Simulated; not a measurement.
# Structural relaxation of ThTi2O6 (C2/m) (72 atoms)

Wanted: the relaxed structure of ThTi2O6 (C2/m) (72 atoms) and its electronic structure.

Calculated with an electronic-structure code; Kohn-Sham DFT, PBE, norm-conserving pseudopotentials, plane waves.

### 1. The starting structure

The cell holds 72 atoms: 8 Th, 16 Ti and 48 O. Cell: a = 9.822 Å, b = 7.648 Å, c = 14.072 Å, α = 90.0°, β = 118.8°, γ = 90.0°. It derives from ThTi2O6 (C2/m), repeated 1×2×2. ThTi2O6, space group C2/m, structure from the Crystallography Open Database, 1 x 2 x 2 conventional cells; every coordinate displaced by a Gaussian of 0.01 Å.

Before any run, some limits are plain. The Brillouin zone is sampled at Γ only, in a cell whose shortest periodic width is 8 Å. No spin–orbit coupling is included, so levels derived from the heavy atoms are approximate.

### 2. Single point at the start

The forces at the start show how far the geometry lies from a minimum of this functional.

The input, input.yaml:

```yaml
crystal:
  lattice:
    - [9.822, 0.0, 0.0]
    - [0.0, 7.648, 0.0]
    - [-6.78784, 0.0, 12.32665]
  atoms:
    - { symbol: Th, position: [0.00075, 0.0024, 0.00114] }
    - { symbol: Th, position: [0.5009, 0.24897, 0.00014] }
    - { symbol: Ti, position: [0.82186, 0.00023, 0.19713] }
    - { symbol: Ti, position: [0.17916, 0.00089, 0.30269] }
    [... 62 atom lines left out ...]
    - { symbol: O, position: [0.47389, 0.75111, 0.65784] }
    - { symbol: O, position: [0.52599, 0.75227, 0.84293] }
    - { symbol: O, position: [0.66089, 0.4982, 0.5586] }
    - { symbol: O, position: [0.33839, 0.5009, 0.94165] }
    - { symbol: O, position: [0.1604, 0.75013, 0.5585] }
    - { symbol: O, position: [0.83875, 0.75167, 0.94062] }
kpoints:
  mp_grid: { grid: [1, 1, 1] }
hamiltonian:
  xc: pbe
  pseudopotentials: { kind: nc, accuracy: standard }
scf:
  occupations: { method: fixed }
output:
  forces: true
```

Command:

```bash
$ dft run input.yaml --threads 8 --pin off --max-ram 15872MiB --backend cpu --events-out ev --progress --plain --runs-dir out
```

It took 30 s on 8 threads of AMD EPYC 7B13 (Zen 3), shared host; peak memory 4.2 GiB; 3.3 min of CPU time.

The run gave:

```
free energy            : -85338.2424 eV
free energy per atom   : -1185.2534 eV/atom
SCF cycles             : 14
r.m.s. force component : 0.8605 eV/Å
longest force          : 2.009 eV/Å
Fermi energy           : 9.385 eV
```

The r.m.s. force component of 0.86 eV/Å sets the starting point.

Neighbours are counted within 2.64 Å (O-Ti), 3.18 Å (O-Th).

Length of the force by element and coordination:

| element | coordination | atoms | mean length of the force (eV/Å) | spread | least | most |
| --- | --- | --- | --- | --- | --- | --- |
| O | all | 48 | 1.57 | 0.238 | 1.04 | 2.01 |
| O | 3 | 32 | 1.45 | 0.196 | 1.04 | 2.01 |
| O | 4 | 16 | 1.81 | 0.0817 | 1.69 | 1.97 |
| Th | all | 8 | 0.335 | 0.109 | 0.130 | 0.479 |
| Ti | all | 16 | 1.52 | 0.230 | 0.910 | 1.78 |

### 3. Relaxation

The atoms are relaxed in the fixed cell, aiming at the force tolerance of the input.

Edit input.yaml of step 2 so:

```diff
@@ -16 +16,4 @@
   forces: true
+relax:
+  f_tol: 0.03
+  max_steps: 60
```

Run time: 2 min. Hardware: 8 threads; peak memory 4.3 GiB; 14 min of CPU time.

The steps of the relaxation:

| step | energy less that of the first step (eV) | largest force component (eV/Å) |
| --- | --- | --- |
| 1 | 0.0000 | 1.9253 |
| 2 | -3.1925 | 0.7981 |
| 3 | -3.4600 | 0.7237 |
| 4 | -3.7237 | 0.5273 |
| 5 | -3.8247 | 0.0516 |
| 6 | -3.8247 | 0.0515 |
| 7 | -3.8260 | 0.0048 |

The atoms that moved most (Å):

| atom | dx | dy | dz | length |
| --- | --- | --- | --- | --- |
| O64 | 0.194 | 0.002 | 0.079 | 0.210 |
| O28 | 0.186 | 0.007 | 0.072 | 0.199 |
| O61 | -0.185 | 0.007 | -0.060 | 0.195 |
| O62 | 0.181 | 0.015 | 0.067 | 0.194 |
| O8 | 0.182 | 0.000 | 0.062 | 0.193 |
| O10 | 0.180 | -0.002 | 0.063 | 0.191 |
| O26 | 0.179 | 0.006 | 0.067 | 0.191 |
| O63 | -0.176 | -0.004 | -0.073 | 0.191 |

The relaxation changed the energy by -53.1 meV/atom, and atoms moved by 0.099 Å r.m.s., 0.21 Å at most.

### 4. Distances and neighbours after relaxation

Bonds before and after, by the cutoffs listed below:

| pair | bonds before | bonds after | mean before (Å) | mean after (Å) | spread before (Å) | spread after (Å) |
| --- | --- | --- | --- | --- | --- | --- |
| O-Ti | 96 | 96 | 1.965 | 1.977 | 0.128 | 0.095 |
| O-Th | 64 | 64 | 2.506 | 2.451 | 0.265 | 0.213 |

Density 6.08 g/cm³, 12.86 Å³ an atom.

g(r), total and by pair (bins of 0.2 Å):

| r (Å) | total | O-O | O-Ti | O-Th | Ti-Ti | Ti-Th | Th-Th |
| --- | --- | --- | --- | --- | --- | --- | --- |
| 1.80 | 1.29 | 0.00 | 4.37 | 0.00 | 0.00 | 0.00 | 0.00 |
| 2.00 | 1.70 | 0.00 | 5.72 | 0.00 | 0.00 | 0.00 | 0.00 |
| 2.20 | 0.51 | 0.00 | 1.70 | 0.00 | 0.00 | 0.00 | 0.00 |
| 2.40 | 1.45 | 0.42 | 0.00 | 8.50 | 0.00 | 0.00 | 0.00 |
| 2.60 | 1.48 | 3.33 | 0.00 | 0.00 | 0.00 | 0.00 | 0.00 |
| 2.80 | 0.58 | 0.67 | 0.00 | 1.93 | 0.00 | 0.00 | 0.00 |
| 3.00 | 1.14 | 2.28 | 0.00 | 0.00 | 2.52 | 0.00 | 0.00 |
| 3.20 | 0.89 | 1.49 | 0.00 | 0.00 | 4.57 | 0.00 | 0.00 |
| 3.40 | 0.59 | 1.32 | 0.00 | 0.00 | 0.00 | 0.00 | 0.00 |
| 3.60 | 0.69 | 0.00 | 1.14 | 0.00 | 0.00 | 7.20 | 0.00 |
| 3.80 | 1.32 | 1.39 | 0.00 | 1.07 | 3.15 | 6.29 | 6.30 |
| 4.00 | 1.22 | 0.83 | 2.90 | 0.00 | 0.00 | 0.00 | 0.00 |
| 4.20 | 0.77 | 0.00 | 1.70 | 1.76 | 0.00 | 0.00 | 0.00 |
| 4.40 | 1.29 | 0.78 | 2.43 | 1.53 | 0.00 | 0.00 | 0.00 |
| 4.60 | 0.92 | 1.32 | 0.36 | 1.50 | 0.00 | 0.00 | 0.00 |
| 4.80 | 1.40 | 0.46 | 1.99 | 3.41 | 1.94 | 0.00 | 0.00 |
| 5.00 | 0.64 | 1.02 | 0.62 | 0.00 | 0.00 | 0.00 | 0.00 |
| 5.20 | 1.23 | 2.03 | 0.29 | 0.00 | 3.31 | 0.00 | 6.60 |
| 5.40 | 1.62 | 1.90 | 0.26 | 2.11 | 1.62 | 6.27 | 0.00 |
| 5.60 | 0.18 | 0.24 | 0.00 | 0.51 | 0.00 | 0.00 | 0.00 |
| 5.80 | 0.74 | 0.46 | 1.37 | 0.89 | 0.00 | 0.00 | 0.00 |
| 6.00 | 1.11 | 1.44 | 0.86 | 1.25 | 0.62 | 0.00 | 0.00 |
| 6.20 | 0.98 | 0.86 | 1.01 | 0.80 | 1.17 | 2.38 | 0.00 |
| 6.40 | 0.86 | 0.95 | 1.12 | 0.00 | 0.00 | 2.19 | 0.00 |
| 6.60 | 1.04 | 1.28 | 1.05 | 0.00 | 2.10 | 0.00 | 4.20 |
| 6.80 | 1.04 | 0.77 | 1.00 | 2.01 | 0.00 | 2.04 | 0.00 |
| 7.00 | 1.19 | 0.95 | 1.73 | 1.24 | 0.94 | 0.00 | 1.86 |
| 7.20 | 0.99 | 0.19 | 1.77 | 1.79 | 1.34 | 0.90 | 0.00 |

Bonds by pair of elements; cutoffs follow the first minimum of g(r), held within bounds set by covalent radii, and pairs that aren't listed don't count as bonded:

| pair A-B | cutoff (Å) | bonds | mean length (Å) | spread (Å) | shortest (Å) | B about A | A about B |
| --- | --- | --- | --- | --- | --- | --- | --- |
| O-Ti | 2.64 | 96 | 1.98 | 0.095 | 1.85 | 2 | 6 |
| O-Th | 3.18 | 64 | 2.45 | 0.213 | 2.31 | 1.33 | 8 |

How many atoms have how many bonded neighbours:

| element | mean | 3 | 4 | 6 | 8 |
| --- | --- | --- | --- | --- | --- |
| O | 3.33 | 32 | 16 | 0 | 0 |
| Th | 8 | 0 | 0 | 0 | 8 |
| Ti | 6 | 0 | 0 | 16 | 0 |

Bond angles (no mean is given where the spread exceeds 20°):

| angle | count | mean (°) | spread (°) |
| --- | --- | --- | --- |
| O-Ti-O | 240 | - | - |
| O-Th-O | 224 | - | - |
| Th-O-Ti | 112 | 111 | 14.8 |
| Ti-O-Ti | 64 | - | - |
| Th-O-Th | 16 | 110 | 0 |

Bond length by coordination (bonds to H left out):

| element | coordination | atoms | mean bond length (Å) |
| --- | --- | --- | --- |
| O | 3 | 32 | 2.13 |
| O | 4 | 16 | 2.22 |

For some of the pairs, g(r) has its first main peak near 2.64 Å (O-O), 1.97 Å (O-Ti), 2.33 Å (O-Th), 3.12 Å (Ti-Ti), 3.58 Å (Ti-Th) and 3.83 Å (Th-Th). By these cutoffs 67 % of O atoms have 3, all Th atoms have 8 and all Ti atoms have 6 bonded neighbours.

### 5. Single point at the relaxed geometry

One more single point at the end of the walk gives the fuller output and checks the residual forces.

The input, input.yaml:

```yaml
crystal:
  lattice:
    - [9.822, 0.0, 0.0]
    - [0.0, 7.648, 0.0]
    - [-6.78784, 0.0, 12.32665]
  atoms:
    - { symbol: Th, position: [0.99975, 0.99998, 0.99997] }
    - { symbol: Th, position: [0.49991, 0.24997, 4.0e-05] }
    - { symbol: Ti, position: [0.82303, 0.99992, 0.19526] }
    - { symbol: Ti, position: [0.17673, 2.0e-05, 0.30482] }
    [... 62 atom lines left out ...]
    - { symbol: O, position: [0.47789, 0.75004, 0.65611] }
    - { symbol: O, position: [0.52191, 0.74987, 0.84399] }
    - { symbol: O, position: [0.65633, 0.50001, 0.55326] }
    - { symbol: O, position: [0.3434, 0.49992, 0.9468] }
    - { symbol: O, position: [0.15637, 0.75006, 0.55329] }
    - { symbol: O, position: [0.84351, 0.74986, 0.94677] }
kpoints:
  mp_grid: { grid: [1, 1, 1] }
hamiltonian:
  xc: pbe
  pseudopotentials: { kind: nc, accuracy: standard }
scf:
  occupations: { method: fixed }
output:
  forces: true
  stress: true
  populations: true
  dos:
    method: { smearing: { sigma: 0.1 } }
    de: 0.1
    projected: { site_lists: { O: [O], Th: [Th], Ti: [Ti] } }
  eigenvalues: true
  write_density: true
  write_potential: true
  volumetric_format: npy
```

The job ended after 42 s (8 threads; peak memory 4.4 GiB; 5 min of CPU time).

The run gave:

```
free energy                                      : -85342.0684 eV
free energy per atom                             : -1185.3065 eV/atom
SCF cycles                                       : 14
pressure                                         : 2.418 GPa
r.m.s. force component                           : 0.00138 eV/Å
longest force                                    : 0.00464 eV/Å
Fermi energy                                     : 9.298 eV
gap (highest filled to lowest empty level) : 3.134 eV
spilling of the projection                       : 0.002452
```

Löwdin charges by element and coordination (they lack the spilled electrons, 0.022 e an atom on average):

| element | coordination | atoms | mean charge (e) | spread | least | most |
| --- | --- | --- | --- | --- | --- | --- |
| O | all | 48 | -0.621 | 0.0528 | -0.691 | -0.563 |
| O | 3 | 32 | -0.586 | 0.0229 | -0.609 | -0.563 |
| O | 4 | 16 | -0.691 | 1.0e-4 | -0.691 | -0.691 |
| Th | all | 8 | 1.20 | 0 | 1.20 | 1.20 |
| Ti | all | 16 | 1.36 | 0 | 1.36 | 1.36 |

Density of states as counts of states in windows of 1 eV (from the Fermi level), total and the larger projections:

| from (eV) | to (eV) | total | O p | Ti d | Th p |
| --- | --- | --- | --- | --- | --- |
| -14 | -13 | 9.5 | 0.7 | 0.2 | 6.2 |
| -13 | -12 | 17.8 | 0.7 | 0.3 | 11.2 |
| -12 | -11 | 4.6 | 0.3 | 0.1 | 2.5 |
| -11 | -5 | 0.0 | 0.0 | 0.0 | 0.0 |
| -5 | -4 | 11.5 | 8.3 | 1.8 | 0.0 |
| -4 | -3 | 74.0 | 53.2 | 12.7 | 0.2 |
| -3 | -2 | 50.6 | 36.9 | 8.4 | 0.8 |
| -2 | -1 | 72.4 | 59.8 | 6.3 | 0.8 |
| -1 | 0 | 76.5 | 68.0 | 2.7 | 1.3 |
| 0 | 1 | 3.0 | 2.6 | 0.0 | 0.1 |
| 1 | 3 | 0.0 | 0.0 | 0.0 | 0.0 |
| 3 | 4 | 40.8 | 4.0 | 34.4 | 0.0 |
| 4 | 5 | 55.2 | 9.3 | 41.2 | 0.0 |

With fixed occupations the program's Fermi level is the highest filled level; weight inside the gap is the broadening of levels at its edges.

Between -26 and -14 eV lie 112 more states.

The stored curve holds about 432 of the 656 electrons; the rest, give or take the few that broadening carries across the Fermi level, lie in deeper levels below its range.

The levels nearest the highest filled one (over half full), pooled over k-points and spins:

| level less the highest filled one (eV) | occupation |
| --- | --- |
| -0.264 | 2 |
| -0.155 | 2 |
| -0.099 | 2 |
| -0.0549 | 2 |
| -0.0548 | 2 |
| 0 | 2 |
| 3.13 | 0 |
| 3.23 | 0 |
| 3.34 | 0 |
| 3.38 | 0 |
| 3.44 | 0 |
| 3.51 | 0 |

Mean Löwdin charges: O -0.62, Th +1.20, Ti +1.36 e. The largest share in the top eV of filled states is O p (89 % of the projected weight), and in the lowest eV of empty states Ti d (83 % of the projected weight).

### 6. Outcome

```
energy change in the relaxation                  : -53.14 meV/atom
r.m.s. displacement                              : 0.099 Å
largest displacement                             : 0.21 Å
free energy per atom                             : -1185.3065 eV/atom
density                                          : 6.08 g/cm³
pressure                                         : 2.418 GPa
r.m.s. force component                           : 0.00138 eV/Å
gap (highest filled to lowest empty level) : 3.134 eV
wall time of the 3 DFT runs                      : 3.2 min
```

**Reading.** Relaxation lowers the energy by 53.1 meV/atom and moves atoms by 0.099 Å r.m.s.; the r.m.s. force component goes from 0.86 to 0.0014 eV/Å. By the final cutoffs no bond was broken or made. First to last step the energy falls by 3.826 eV; the largest move, 0.21 Å, is that of O64. The O-Th bonds change most in mean length: from 2.506 Å (spread 0.265) to 2.451 Å (spread 0.213). Counting bonds as in the table, 67 % of O atoms have 3, all Th atoms have 8 and all Ti atoms have 6 bonded neighbours. Between filled and empty levels lie 3.13 eV at Γ alone; the mesh holds the band edges only if they fold onto it, so the gap at this level can be narrower or closed.

What to keep in mind: The stress is far from hydrostatic: its diagonal is 4.3, 0.6, 2.3 GPa, compression counted positive. The pressure of 2.4 GPa says that the cell would expand at this level of theory.

[Logs are printed without paths, hosts, clocks, repeated set-up lines and the standing remarks that a program may print on its own settings, such as how far it seeks lower states.]

[Hosts, paths, dates, database ids (printed as entryN), source tags and the programs' standing remarks are cut or masked in the printed files.]
